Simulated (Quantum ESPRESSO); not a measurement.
## Ag K ELNES/XANES of ScAg (Pm-3m) from DFT

Aim: the near-edge shape at the Ag K edge of ScAg (Pm-3m), and what the core hole does to it.

Calculated with Quantum ESPRESSO 7.5; X-ray absorption near-edge structure, plane-wave PAW PBEsol, one-electron final states by a Lanczos continued fraction.

## 1. Starting point

The structure is cubic, space group Pm-3m (No. 221). Conventional cell: a = 3.412 Å, b = 3.412 Å, c = 3.412 Å, α = 90.00°, β = 90.00°, γ = 90.00°. Nearest to Ag lie 8 Sc at 2.95 Å. Nearest to Sc lie 8 Ag at 2.95 Å. Farther neighbours are not listed.

## 2. Ground state of the crystal

A plain self-consistent run shows whether there is a gap, which decides the set-up of the core-hole run.

The input, scf.in:

```
&control
   calculation='scf', prefix='x', pseudo_dir='../pp', outdir='tmp', tprnfor=.true.
/
&system
   ibrav=0, nat=2, ntyp=2, nbnd=15
   ecutwfc=50, ecutrho=450
   occupations='smearing', smearing='mv', degauss=0.015
/
&electrons
   conv_thr=2.0e-08, electron_maxstep=120
   mixing_beta=0.5
/
ATOMIC_SPECIES
Ag3 1.0 Ag.pbesol-n-kjpaw.UPF
Sc 1.0 Sc.pbesol-spn-kjpaw.UPF
CELL_PARAMETERS angstrom
  3.41200000 0.00000000 0.00000000
  0.00000000 3.41200000 0.00000000
  0.00000000 0.00000000 3.41200000
ATOMIC_POSITIONS crystal
Ag3  0.00000000 0.00000000 0.00000000
Sc   0.50000000 0.50000000 0.50000000
K_POINTS automatic
8 8 8 0 0 0
```

The input, Ag.pbesol-n-kjpaw.ld1.in:

```
&input
   title='Ag', zed=47., rel=1, iswitch=3, dft='PBESOL',
   config='[Kr] 5s1.5 5p0 4d9.5'
/
&inputp
   file_pseudopw='Ag.pbesol-n-kjpaw.UPF', author='',
   lpaw=.true.,
   pseudotype=3,
   lloc=-1,
   rcloc=2.4,
   which_augfun='PSQ',
   rmatch_augfun_nc=.true.,
   nlcc=.true.,
   new_core_ps=.true.,
   rcore=1.8,
   tm=.true.,
   lgipaw_reconstruction=.true., use_paw_as_gipaw=.true.
/
6
5S  1  0  1.50  0.00  1.60  2.20  0.0
5S  1  0  0.00  6.50  1.60  2.20  0.0
5P  2  1  0.00  0.00  1.60  2.20  0.0
5P  2  1  0.00  6.00  1.60  2.20  0.0
4D  3  2  9.50  0.00  1.60  1.70  0.0
4D  3  2  0.00  0.03  1.60  1.70  0.0
```

The input, Sc.pbesol-spn-kjpaw.ld1.in:

```
&input
   title='Sc', zed=21., rel=1, iswitch=3, dft='PBESOL',
   config='[Ar] 4s2 4p0 3d1'
/
&inputp
   file_pseudopw='Sc.pbesol-spn-kjpaw.UPF', author='',
   lpaw=.true.,
   pseudotype=3,
   lloc=-1,
   rcloc=1.2,
   which_augfun='PSQ',
   rmatch_augfun_nc=.true.,
   nlcc=.true.,
   new_core_ps=.true.,
   rcore=0.8,
   tm=.true.,
   lgipaw_reconstruction=.true., use_paw_as_gipaw=.true.
/
6
3S  1  0  2.00  0.00  0.90  1.30  0.0
4S  2  0  2.00  0.00  0.90  1.30  0.0
3P  2  1  6.00  0.00  0.90  1.45  0.0
4P  3  1  0.00  7.00  0.90  1.45  0.0
3D  3  2  1.00  0.00  1.00  1.50  0.0
3D  3  2  0.00  6.00  1.00  1.50  0.0
```

Run with:

```
OMP_NUM_THREADS=1 mpirun --oversubscribe --bind-to none -np 4 pw.x -nk 4 -in scf.in > scf.out
```

The program printed:

```text
     [... banner and references ...]
using ibrav=0 with symmetry is DISCOURAGED, use correct ibrav instead

     G-vector sticks info
     --------------------

     Using Slab Decomposition

     bravais-lattice index     =            0
     lattice parameter (alat)  =       6.4477  a.u.
     unit-cell volume          =     268.0548 (a.u.)^3
     number of atoms/cell      =            2
     number of atomic types    =            2
     number of electrons       =        22.00
     number of Kohn-Sham states=           15
     kinetic-energy cutoff     =      50.0000  Ry
     charge density cutoff     =     450.0000  Ry
     scf convergence threshold =      2.0E-08
     mixing beta               =       0.5000
     number of iterations used =            8  plain     mixing
     Exchange-correlation= SLA  PW   PSX  PSC
                           (   1   4  10   8   0   0   0)

     celldm(1)=   6.447746  celldm(2)=   0.000000  celldm(3)=   0.000000
     celldm(4)=   0.000000  celldm(5)=   0.000000  celldm(6)=   0.000000

     crystal axes: (cart. coord. in units of alat)
               a(1) = (   1.000000   0.000000   0.000000 )
               a(2) = (   0.000000   1.000000   0.000000 )
               a(3) = (   0.000000   0.000000   1.000000 )

     reciprocal axes: (cart. coord. in units 2 pi/alat)
               b(1) = (  1.000000  0.000000  0.000000 )
               b(2) = (  0.000000  1.000000  0.000000 )
               b(3) = (  0.000000  0.000000  1.000000 )

     PseudoPot. #1 for Ag:     Pseudo is Projector augmented-wave + core cor, Zval = 11.0

     PseudoPot. #2 for Sc:     Pseudo is Projector augmented-wave + core cor, Zval = 11.0

     atomic species   valence    mass     pseudopotential
     Ag3              11.00     1.00000     Ag( 1.00)
     Sc               11.00     1.00000     Sc( 1.00)

     48 Sym. Ops., with inversion, found

   Cartesian axes

     site n.     atom                  positions (alat units)
         1        Ag3    tau(   1) = (   0.0000000   0.0000000   0.0000000  )
         2        Sc     tau(   2) = (   0.5000000   0.5000000   0.5000000  )

     number of k points=    35  Marzari-Vanderbilt smearing, width (Ry)=  0.0150
                       cart. coord. in units 2pi/alat
        k(    1) = (   0.0000000   0.0000000   0.0000000), wk =   0.0039062
        k(    2) = (   0.0000000   0.0000000   0.1250000), wk =   0.0234375
        k(    3) = (   0.0000000   0.0000000   0.2500000), wk =   0.0234375
        k(    4) = (   0.0000000   0.0000000   0.3750000), wk =   0.0234375
        k(    5) = (   0.0000000   0.0000000  -0.5000000), wk =   0.0117188
[...]
k(   33) = (   0.3750000   0.3750000  -0.5000000), wk =   0.0468750
        k(   34) = (   0.3750000  -0.5000000  -0.5000000), wk =   0.0234375
        k(   35) = (  -0.5000000  -0.5000000  -0.5000000), wk =   0.0039062

     Dense  grid:    43147 G-vectors     FFT dimensions: (  45,  45,  45)

     Smooth grid:    12893 G-vectors     FFT dimensions: (  30,  30,  30)

     Initial potential from superposition of free atoms

     starting charge      21.9972, renormalised to      22.0000
     Starting wfcs are   19 randomized atomic wfcs
     Checking if some PAW data can be deallocated...

     per-process dynamical memory:    61.8 Mb

     Self-consistent Calculation

     iteration #  1     ecut=    50.00 Ry     beta= 0.50
     Davidson diagonalization with overlap
     ethr =  1.00E-02,  avg # of iterations =  2.0

     Threshold (ethr) on eigenvalues was too large:
     Diagonalizing with lowered threshold

     Davidson diagonalization with overlap
     ethr =  1.10E-04,  avg # of iterations =  7.3

     total energy              =    -505.39350582 Ry
     estimated scf accuracy    <       0.05863292 Ry

     iteration #  2     ecut=    50.00 Ry     beta= 0.50
     Davidson diagonalization with overlap
[...]
total energy              =    -505.40805846 Ry
     estimated scf accuracy    <       0.00000008 Ry

     iteration #  9     ecut=    50.00 Ry     beta= 0.50
     Davidson diagonalization with overlap
     ethr =  3.82E-10,  avg # of iterations =  5.9

     total energy              =    -505.40805853 Ry
     estimated scf accuracy    <       0.00000003 Ry

     iteration # 10     ecut=    50.00 Ry     beta= 0.50
     Davidson diagonalization with overlap
     ethr =  1.14E-10,  avg # of iterations =  5.5

     End of self-consistent calculation

          k = 0.0000 0.0000 0.0000 (  1575 PWs)   bands (ev):

   -38.2902 -16.9173 -16.9173 -16.9173   4.7269   5.9038   5.9038   6.9201
     6.9201   6.9201  12.1437  12.1437  14.2807  14.2807  14.2807

          k = 0.0000 0.0000 0.1250 (  1599 PWs)   bands (ev):

   -38.2885 -16.9393 -16.9158 -16.9158   4.9625   5.9482   6.0052   6.8866
     6.8866   6.9373  12.0818  12.1212  13.9397  13.9397  14.2481

          k = 0.0000 0.0000 0.2500 (  1611 PWs)   bands (ev):

   -38.2842 -16.9918 -16.9123 -16.9123   5.5742   6.0610   6.3402   6.8077
     6.8077   6.9787  11.7395  11.9264  13.3360  13.3360  14.1687

          k = 0.0000 0.0000 0.3750 (  1606 PWs)   bands (ev):

   -38.2799 -17.0436 -16.9086 -16.9086   6.0748   6.1806   6.7317   6.7317
     7.0216   7.2181  10.4795  11.7618  12.8821  12.8821  14.0886

          k = 0.0000 0.0000-0.5000 (  1622 PWs)   bands (ev):

   -38.2781 -17.0652 -16.9071 -16.9071   6.2111   6.2323   6.7003   6.7003
     7.0397   8.3601   9.1434  11.6908  12.7196  12.7196  14.0551

          k = 0.0000 0.1250 0.1250 (  1619 PWs)   bands (ev):

[...]
k = 0.0000 0.1250-0.5000 (  1596 PWs)   bands (ev):

[...]
k = 0.0000 0.2500-0.5000 (  1594 PWs)   bands (ev):

[...]
k = 0.0000 0.3750-0.5000 (  1604 PWs)   bands (ev):

[...]
k = 0.0000-0.5000-0.5000 (  1628 PWs)   bands (ev):

[...]
k = 0.1250 0.1250-0.5000 (  1596 PWs)   bands (ev):

[...]
k = 0.1250 0.2500-0.5000 (  1604 PWs)   bands (ev):

[...]
k = 0.1250 0.3750-0.5000 (  1598 PWs)   bands (ev):

[...]
k = 0.1250-0.5000-0.5000 (  1600 PWs)   bands (ev):

[...]
k = 0.2500 0.2500 0.3750 (  1594 PWs)   bands (ev):

[...]
k = 0.2500 0.2500-0.5000 (  1582 PWs)   bands (ev):

[...]
k = 0.2500 0.3750 0.3750 (  1610 PWs)   bands (ev):

[...]
k = 0.2500 0.3750-0.5000 (  1600 PWs)   bands (ev):

[...]
k = 0.2500-0.5000-0.5000 (  1596 PWs)   bands (ev):

[...]
k = 0.3750 0.3750 0.3750 (  1592 PWs)   bands (ev):

[...]
k = 0.3750 0.3750-0.5000 (  1602 PWs)   bands (ev):

   -38.2588 -17.0342 -17.0124 -17.0122   6.1425   6.2541   6.2910   7.1664
     7.3336   9.8604  10.5377  10.8670  14.0831  14.4242  16.0295

          k = 0.3750-0.5000-0.5000 (  1604 PWs)   bands (ev):

   -38.2571 -17.0322 -17.0322 -17.0104   6.1459   6.2462   6.2462   7.2382
     7.4711  10.2218  10.4880  10.4880  14.2705  14.7912  15.7731

          k =-0.5000-0.5000-0.5000 (  1568 PWs)   bands (ev):

   -38.2554 -17.0302 -17.0302 -17.0302   6.2057   6.2057   6.2057   7.4745
     7.4745  10.3625  10.3625  10.3625  14.8000  14.8000  15.2318

     the Fermi energy is    11.6506 ev

!    total energy              =    -505.40805854 Ry
     total all-electron energy =    -12153.942132 Ry
     estimated scf accuracy    <          5.9E-10 Ry
     smearing contrib. (-TS)   =      -0.00006730 Ry
     internal energy E=F+TS    =    -505.40799124 Ry

     The total energy is F=E-TS. E is the sum of the following terms:
     one-electron contribution =     -32.95235236 Ry
     hartree contribution      =      34.49769163 Ry
     xc contribution           =     -39.38663926 Ry
     ewald contribution        =    -136.58952415 Ry
     one-center paw contrib.   =    -330.97716710 Ry

     convergence has been achieved in  10 iterations

     Forces acting on atoms (cartesian axes, Ry/au):

     atom    1 type  1   force =     0.00000000    0.00000000    0.00000000
     atom    2 type  2   force =     0.00000000    0.00000000    0.00000000

     Total force =     0.000000     Total SCF correction =     0.000000

     XML data file, charge density, pseudopotentials, collected wavefunctions

=------------------------------------------------------------------------------=
   JOB DONE.
=------------------------------------------------------------------------------=
```

Wall time 9.2 s (4 MPI ranks of Intel Xeon 6975P-C (Granite Rapids), shared host); peak memory 0.1 GiB.

Absorbing atoms carry a label of their own (element plus a letter or digit), as the spectrum program needs them as separate species.

The mesh shows no gap, so the system is treated as a metal and the core electron is put at the Fermi level (neutral cell).

## 3. Spectrum without a core hole, Ag atom 1

This cheap baseline ignores the attraction of the hole: it shows the absorber's empty states as they are in the ground state.

The absorber has 8 Sc at 2.95 Å and 6 Ag at 3.41 Å (cube and octahedron, as in bcc, site symmetry m-3m).

The input, xspectra.in:

```
&input_xspectra
   calculation='xanes_dipole', edge='K'
   prefix='x', outdir='tmp', xiabs=1, xe0=11.6506
   xonly_plot=.false., x_save_file='xanes.sav'
   xniter=3000, xcheck_conv=20, xerror=0.005
   xcoordcrys=.false., xepsilon(1)=1, xepsilon(2)=0, xepsilon(3)=0
/
&plot
   xnepoint=501, xemin=-10, xemax=70, terminator=.true., cut_occ_states=.true.
   xgamma=0.4
/
&pseudos
   filecore='../Ag.wfc'
/
&cut_occ
   cut_desmooth=0.1, cut_stepl=0.05, cut_stepu=0.05, cut_ierror=1e-5
/
7 7 7 0 0 0
```

Run with:

```
OMP_NUM_THREADS=1 mpirun --oversubscribe --bind-to none -np 4 xspectra.x -nk 4 -in xspectra.in > xspectra.out
```

The program printed:

```text
     [... banner and references ...]
Reading input_file

     calculation: xanes_dipole

     xepsilon  [cartesian coordinates]:   1.000000   0.000000   0.000000

     xonly_plot: FALSE
        => complete calculation: Lanczos + spectrum plot

     filecore (core-wavefunction file): ../Ag.wfc

     main plot parameters:
        cut_occ_states: TRUE
        gamma_mode:  constant
        -> using xgamma [eV]:  0.40
        xemin [eV]: -10.00
        xemax [eV]:  70.00
        xnepoint:  501
        xe0 [eV]:  11.650600 (energy zero read in input file)

[...]
x_save_file name:
     ->  xanes.sav
     x_save_file version:  2

     ... End STEP 1 ...

     ... Begin STEP 2 ...

     The spectrum is calculated using the following parameters:
        xe0 [eV]:   11.6506
        the occupied states are elimintate from the spectrum
        xemin [eV]: -10.00
        xemax [eV]:  70.00
        xnepoint:  501
        constant broadening parameter [eV]:    0.400
        Core level energy [eV]: -0.2551E+05
         (from electron binding energy of neutral atoms in X-ray data booklet)

     Cross-section successfully written in xanes.dat

     ... End STEP 2 ...

                                END JOB XSpectra
```

The job ended after 18 s (4 MPI ranks; peak memory 0.09 GiB; 71 s of CPU time).

The core hole lives too briefly for so narrow a line (tabulated full width 6.8 eV). The run keeps xgamma small, and the tables are broadened afterwards: Lorentzian half width 3.38 eV (not a setting of the program: the run's 0.4 eV curve was folded afterwards with a further Lorentzian).

The Ag K spectrum, Ag atom 1, no core hole (energy from the energy zero of the input (xe0, at the border of filled and empty states); intensity scaled to a mean of 1 over the first 20 eV; folded afterwards to Lorentzian half width 3.38 eV; the points at xe0, where the cut of filled states can leave a spike, are interpolated):

```csv
E (eV),intensity
-2.0,0.29
-1.4,0.33
-0.8,0.37
-0.2,0.41
0.4,0.45
1.0,0.49
1.6,0.52
2.2,0.55
2.8,0.59
3.4,0.63
4.0,0.67
4.6,0.72
5.2,0.77
5.8,0.83
6.4,0.90
7.0,0.96
7.6,1.02
8.2,1.08
8.8,1.13
9.4,1.17
10.0,1.20
10.6,1.23
11.2,1.24
11.8,1.24
12.4,1.24
13.0,1.24
13.6,1.23
14.2,1.21
14.8,1.20
15.4,1.18
16.0,1.17
16.6,1.17
17.2,1.17
17.8,1.18
18.4,1.20
19.0,1.22
19.6,1.24
20.2,1.26
20.8,1.27
21.4,1.29
22.0,1.31
22.6,1.33
23.2,1.35
23.8,1.37
24.4,1.39
25.0,1.42
25.6,1.45
26.2,1.47
26.8,1.50
27.4,1.52
28.0,1.53
28.6,1.54
29.2,1.54
29.8,1.54
30.4,1.53
31.0,1.52
31.6,1.51
```

Main maxima below 30 eV (height): 11.9 eV (1.24) and 29.0 eV (1.54). A K edge sees empty p states on the absorber.

## 4. Reference energy of the supercell

The photon energy needs a difference of total energies, so the cell and mesh of the coming hole run are first run without a hole.

The input, scf.in:

```
&control
   calculation='scf', prefix='x', pseudo_dir='../pp', outdir='tmp', tprnfor=.true.
/
&system
   ibrav=0, nat=8, ntyp=2, nbnd=54
   ecutwfc=50, ecutrho=450
   occupations='smearing', smearing='mv', degauss=0.015
/
&electrons
   conv_thr=8.0e-08, electron_maxstep=120
   mixing_beta=0.5
/
ATOMIC_SPECIES
Ag 1.0 Ag.pbesol-n-kjpaw.UPF
Sc 1.0 Sc.pbesol-spn-kjpaw.UPF
CELL_PARAMETERS angstrom
  3.41200000 3.41200000 3.41200000
  -3.41200000 3.41200000 -3.41200000
  -3.41200000 -3.41200000 3.41200000
ATOMIC_POSITIONS crystal
Ag   0.00000000 0.00000000 0.00000000
Ag   0.00000000 0.50000000 0.50000000
Ag   0.50000000 0.00000000 0.50000000
Ag   0.50000000 0.50000000 0.00000000
Sc   0.50000000 0.00000000 0.00000000
Sc   0.50000000 0.50000000 0.50000000
Sc   0.00000000 0.00000000 0.50000000
Sc   0.00000000 0.50000000 0.00000000
K_POINTS automatic
5 5 5 0 0 0
```

Run with:

```
OMP_NUM_THREADS=1 mpirun --oversubscribe --bind-to none -np 4 pw.x -nk 4 -in scf.in > scf.out
```

The program printed:

```text
     [... banner and references ...]
[banner, memory and clock lines left out]
Found identity + (  0.0000 -0.5000 -0.5000) symmetry
     This is a supercell, fractional translations are disabled
     using ibrav=0 with symmetry is DISCOURAGED, use correct ibrav instead

     G-vector sticks info

     bravais-lattice index     =            0
     lattice parameter (alat)  =      11.1678  a.u.
     unit-cell volume          =    1072.2194 (a.u.)^3
[...]
atom    1 type  1   force =     0.00000000   -0.00000000   -0.00000000
     atom    2 type  1   force =    -0.00000000    0.00000000    0.00000000
     atom    3 type  1   force =    -0.00000000    0.00000000    0.00000000
[...]
atom    7 type  2   force =    -0.00000000    0.00000000   -0.00000000
     atom    8 type  2   force =    -0.00000000    0.00000000    0.00000000

     Total force =     0.000000     Total SCF correction =     0.000000

     XML data file, charge density, pseudopotentials, collected wavefunctions
[key lines of the parts left out:]
!    total energy              =   -2021.62707138 Ry
the Fermi energy is    11.6163 ev
convergence has been achieved in  13 iterations
```

Wall time 53 s (4 MPI ranks); peak memory 0.29 GiB.

Reference energy: -661451.157 eV with the cores included.

(Part 1 of 4 ends here.)

[Banner, clock and machine lines of the logs are left out without a mark of their own.]

[Logs are printed without paths, hosts, clocks, repeated set-up lines and the standing remarks that a program may print on its own settings, such as how far it seeks lower states.]

[Hosts, paths, dates, database ids (printed as entryN), source tags and the programs' standing remarks are cut or masked in the printed files.]

[Lists of maxima count a maximum above −3 eV only where it reaches 4 % of the highest in the window and stands out from its surroundings by 2 % of it (1.5 % where it reaches 55 %); shoulders and weaker maxima are passed over, and of the rest the first, up to two pre-edge ones and the few strongest are named.]
